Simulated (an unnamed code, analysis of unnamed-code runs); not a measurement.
## An added hole started on Fe in FePO4 (P6_422)

Aim: the energy barrier that a trapped hole meets when it moves from one Fe atom to another one nearby in FePO4 (P6_422). The model is a cell of 72 host atoms.

Calculated with the unnamed code; plane-wave PAW DFT, PBEsol+U; relaxation of all atoms of a supercell at fixed charge in a uniform background; PAW set soft_1.

**1. Starting point**

The cell holds 72 atoms: 12 Fe, 12 P and 48 O. Cell: a = 10.686 Å, b = 10.686 Å, c = 11.770 Å, α = 90.0°, β = 90.0°, γ = 120.0°. It derives from FePO4 (space group P6_422). Nearest the centre at fractional (0.750, 0.375, 0.333): O44 at 1.93 Å, O53 at 1.93 Å, P40 at 2.31 Å, Fe38 at 2.37 Å, Fe57 at 2.37 Å, O50 at 2.44 Å, O72 at 2.44 Å, O49 at 3.07 Å.

Hubbard terms: Fe d 4.0 eV. They were chosen, not fitted, to curb self-interaction in the shells named, the trial site's among them. The two sites are Fe57 and Fe38. The cell's shortest repeat is 10.7 Å. The host's moments were started ferromagnetic, high spin; both sites carry the same spin direction.

**2. The cell without the carrier**

The neutral cell is relaxed first, from small random displacements, so that bond lengths and moments with the carrier can be set beside those of a relaxed cell without it.

Contents of neutral.relax/input.yaml:

```yaml
crystal:
  lattice:
    - [10.68583565, -6.0e-08, 0.0]
    - [-5.34291777, 9.25420516, 0.0]
    - [0.0, 0.0, 11.7699588]
  atoms:
    - { symbol: Fe, position: [0.0, 0.25, 0.833333], spin: 5.0 }
    - { symbol: Fe, position: [0.25, 0.25, 0.166667], spin: 5.0 }
    - { symbol: Fe, position: [0.25, 0.0, 0.5], spin: 5.0 }
    - { symbol: P, position: [0.0, 0.25, 0.333333] }
    - { symbol: P, position: [0.25, 0.25, 0.666667] }
    - { symbol: P, position: [0.25, 0.0, 0.0] }
    - { symbol: O, position: [0.289138, 0.406662, 0.074716] }
    - { symbol: O, position: [0.093338, 0.382476, 0.40805] }
    - { symbol: O, position: [0.117524, 0.210862, 0.741383] }
    - { symbol: O, position: [0.382476, 0.289138, 0.741383] }
    - { symbol: O, position: [0.210862, 0.117524, 0.59195] }
    - { symbol: O, position: [0.210862, 0.093338, 0.074716] }
    - { symbol: O, position: [0.289138, 0.382476, 0.59195] }
    - { symbol: O, position: [0.406662, 0.289138, 0.258617] }
    - { symbol: O, position: [0.382476, 0.093338, 0.925284] }
    - { symbol: O, position: [0.117524, 0.406662, 0.925284] }
    - { symbol: O, position: [0.093338, 0.210862, 0.258617] }
    - { symbol: O, position: [0.406662, 0.117524, 0.40805] }
    - { symbol: Fe, position: [0.0, 0.75, 0.833333], spin: 5.0 }
    - { symbol: Fe, position: [0.25, 0.75, 0.166667], spin: 5.0 }
    - { symbol: Fe, position: [0.25, 0.5, 0.5], spin: 5.0 }
    - { symbol: P, position: [0.0, 0.75, 0.333333] }
    - { symbol: P, position: [0.25, 0.75, 0.666667] }
    - { symbol: P, position: [0.25, 0.5, 0.0] }
    - { symbol: O, position: [0.289138, 0.906662, 0.074716] }
    - { symbol: O, position: [0.093338, 0.882476, 0.40805] }
    - { symbol: O, position: [0.117524, 0.710862, 0.741383] }
    - { symbol: O, position: [0.382476, 0.789138, 0.741383] }
    - { symbol: O, position: [0.210862, 0.617524, 0.59195] }
    - { symbol: O, position: [0.210862, 0.593338, 0.074716] }
    - { symbol: O, position: [0.289138, 0.882476, 0.59195] }
    - { symbol: O, position: [0.406662, 0.789138, 0.258617] }
    - { symbol: O, position: [0.382476, 0.593338, 0.925284] }
    - { symbol: O, position: [0.117524, 0.906662, 0.925284] }
    - { symbol: O, position: [0.093338, 0.710862, 0.258617] }
    - { symbol: O, position: [0.406662, 0.617524, 0.40805] }
    - { symbol: Fe, position: [0.5, 0.25, 0.833333], spin: 5.0 }
    - { symbol: Fe, position: [0.75, 0.25, 0.166667], spin: 5.0 }
    - { symbol: Fe, position: [0.75, 0.0, 0.5], spin: 5.0 }
    - { symbol: P, position: [0.5, 0.25, 0.333333] }
    - { symbol: P, position: [0.75, 0.25, 0.666667] }
    - { symbol: P, position: [0.75, 0.0, 0.0] }
    - { symbol: O, position: [0.789138, 0.406662, 0.074716] }
    - { symbol: O, position: [0.593338, 0.382476, 0.40805] }
    - { symbol: O, position: [0.617524, 0.210862, 0.741383] }
    - { symbol: O, position: [0.882476, 0.289138, 0.741383] }
    - { symbol: O, position: [0.710862, 0.117524, 0.59195] }
    - { symbol: O, position: [0.710862, 0.093338, 0.074716] }
    - { symbol: O, position: [0.789138, 0.382476, 0.59195] }
    - { symbol: O, position: [0.906662, 0.289138, 0.258617] }
    - { symbol: O, position: [0.882476, 0.093338, 0.925284] }
    - { symbol: O, position: [0.617524, 0.406662, 0.925284] }
    - { symbol: O, position: [0.593338, 0.210862, 0.258617] }
    - { symbol: O, position: [0.906662, 0.117524, 0.40805] }
    - { symbol: Fe, position: [0.5, 0.75, 0.833333], spin: 5.0 }
    - { symbol: Fe, position: [0.75, 0.75, 0.166667], spin: 5.0 }
    - { symbol: Fe, position: [0.75, 0.5, 0.5], spin: 5.0 }
    - { symbol: P, position: [0.5, 0.75, 0.333333] }
    - { symbol: P, position: [0.75, 0.75, 0.666667] }
    - { symbol: P, position: [0.75, 0.5, 0.0] }
    - { symbol: O, position: [0.789138, 0.906662, 0.074716] }
    - { symbol: O, position: [0.593338, 0.882476, 0.40805] }
    - { symbol: O, position: [0.617524, 0.710862, 0.741383] }
    - { symbol: O, position: [0.882476, 0.789138, 0.741383] }
    - { symbol: O, position: [0.710862, 0.617524, 0.59195] }
    - { symbol: O, position: [0.710862, 0.593338, 0.074716] }
    - { symbol: O, position: [0.789138, 0.882476, 0.59195] }
    - { symbol: O, position: [0.906662, 0.789138, 0.258617] }
    - { symbol: O, position: [0.882476, 0.593338, 0.925284] }
    - { symbol: O, position: [0.617524, 0.906662, 0.925284] }
    - { symbol: O, position: [0.593338, 0.710862, 0.258617] }
    - { symbol: O, position: [0.906662, 0.617524, 0.40805] }
basis:
  ecutwfc: 420
  xc_grid: 2
hamiltonian:
  xc: pbesol
  hubbard:
    sites: [{ species: Fe, l: d, u_eff: 4.0 }]
    projectors: ortho-atomic
  pseudopotentials: { kind: paw, paw: { folder: soft_1 }, xc_functional: pbe }
kpoints:
  mp_grid: { grid: [1, 1, 1] }
magnetization:
  spin_polarized: true
  initial_magnetization: 60
  spin_locking: { lock_magnetization: hard }
scf:
  occupations: { method: fermi_dirac, width: 0.01 }
  max_iter: 120
  lower_state_search: "off"
output:
  forces: true
relax:
  f_tol: 0.02
  max_steps: 70
  random_displacement: { amplitude: 0.04, seed: 6220 }
checkpoint:
  write: "../neutral.relax.run"
  compress: false
  write_wavefunctions: true
  write_every: 100000
```

The run is started by

```console
$ dft run input.yaml --threads 8 --pin off --max-ram 18841MiB --backend cpu --events-out ev --progress --plain --runs-dir out
```

Numbers of over 12 decimals in the logs are rounded to 6 here.

The program printed:

```text
[... repeated set-up lines and file paths are left out, and long positions are rounded to six places ...]
Engine: dft, aarch64-unknown-linux-gnu
Pseudopotentials: kind: paw
Pseudopotential: Fe, paw, valence charge 16, recommended cutoff 420 eV (normal), soft_1/Fe.paw
Pseudopotential: P, paw, valence charge 5, recommended cutoff 420 eV (normal), soft_1/P.paw
Pseudopotential: O, paw, valence charge 6, recommended cutoff 420 eV (normal), soft_1/O.paw
Functional definition: PBEsol
  exchange = pbesol_x
  correlation = pbesol_c
Crystal: 72 atoms, lattice volume = 1163.918 Å³
Basis set: ecut = 420 eV, 22761 PW (Γ), exchange–correlation on 144×144×160 points (8 copies of the dense FFT grid, shifted against one another)
Bands: 372, of which v1, the nominal top of the filled ones, is band 270 counted from 1 (269 counted from 0)
Symmetry: 1 space group operations
k-points: 1
Non-local potential: Fe, projectors of the file, l = 0: 3, l = 1: 2, l = 2: 3, l = 3: 1
Non-local potential: P, projectors of the file, l = 0: 2, l = 1: 2, l = 2: 1
Non-local potential: O, projectors of the file, l = 0: 2, l = 1: 2, l = 2: 1
PAW form: soft (Blöchl's): semilocal exchange-correlation on the pseudo side does not see the compensation charge
PAW frozen core: Fe, regenerated for the run's functional, and the local potential with it (the file was generated under x = pbe(κ = 0.804, μ = 0.219515), c = pbe(β = 0.066725))
PAW frozen core: P, regenerated for the run's functional, and the local potential with it (the file was generated under x = pbe(κ = 0.804, μ = 0.219515), c = pbe(β = 0.066725))
[...]
[... 4 atoms left out ...]
  atom  49  O     -0.00069211    -0.00064733    -0.00002811
  atom  50  O      0.00020954     0.00115391    -0.00048534
  [... 2 atoms left out ...]
  atom  53  O      0.00013969     0.00027090     0.00041263
  [... 3 atoms left out ...]
  atom  57  Fe    -0.00009903     0.00030222    -0.00004096
  [... 14 atoms left out ...]
  atom  72  O      0.00000891    -0.00035312     0.00032223
  max |Σ_I F_I| component: 2.91e-5 eV/Å
--- Band table (eV) ---
  k-point 0 ↑: bands = ["-88.7811", "-88.7808", "-88.7806", "-88.7802", [... 364 left out ...] "12.5533", "12.5547", "12.6963", "12.7001"]
  k-point 0 ↓: bands = ["-83.8865", "-83.8863", "-83.8862", "-83.8857", [... 364 left out ...] "12.8987", "13.0065", "13.0654", "13.0694"]
Occupation matrices written to <dir>
--- Relaxed structure (16 steps of the walk, 14 accepted, 0 SCFs on fresh bases) ---
  F+E_penalty+E_count = -89176.96607199 eV   max|allowed force component| = 2.088e-3 eV/Å
  atoms:
    - { symbol: Fe, position: [-0.000426, 0.242092, 0.833617] }
    - { symbol: Fe, position: [0.257822, 0.258155, 0.166877] }
    [... 11 atoms left out ...]
    - { symbol: O, position: [0.422595, 0.289283, 0.246552] }
    [... 23 atoms left out ...]
    - { symbol: Fe, position: [0.757486, 0.257681, 0.166837] }
    [... 1 atom left out ...]
    - { symbol: P, position: [0.499886, 0.243139, 0.333522] }
    [... 2 atoms left out ...]
    - { symbol: O, position: [0.788636, 0.422504, 0.087179] }
    - { symbol: O, position: [0.577490, 0.366212, 0.420723] }
    [... 4 atoms left out ...]
    - { symbol: O, position: [0.787966, 0.397628, 0.605390] }
    - { symbol: O, position: [0.921889, 0.288099, 0.246701] }
    [... 2 atoms left out ...]
    - { symbol: O, position: [0.609033, 0.212389, 0.271874] }
    [... 3 atoms left out ...]
    - { symbol: Fe, position: [0.742144, 0.500301, 0.500276] }
    [... 14 atoms left out ...]
    - { symbol: O, position: [0.890352, 0.603134, 0.394997] }
[key lines of the parts left out:]
SCF converged after 9 iterations
Magnetization: 60.0000 μB (300.0000 up, 240.0000 down)
Free energy (F): -89176.966072 eV
Fermi energy:    2.860997 (↑ 4.159923, ↓ 2.742520) eV
```

Wall time 2.9 min (8 threads of Arm Neoverse V2, shared host); peak memory 2.6 GiB.

The largest displacement from an ideal site is 0.237 Å. The cell has lost symmetry on the way: at this sampling the host distorts without any carrier, the carrier can change that, and the distances below mix its own distortion with the host's.

(Part 1 of 2 ends here.)

[Logs are printed without paths, hosts, clocks, repeated set-up lines and the standing remarks that a program may print on its own settings, such as how far it seeks lower states.]

[Hosts, paths, dates, database ids (printed as entryN), source tags and the programs' standing remarks are cut or masked in the printed files.]
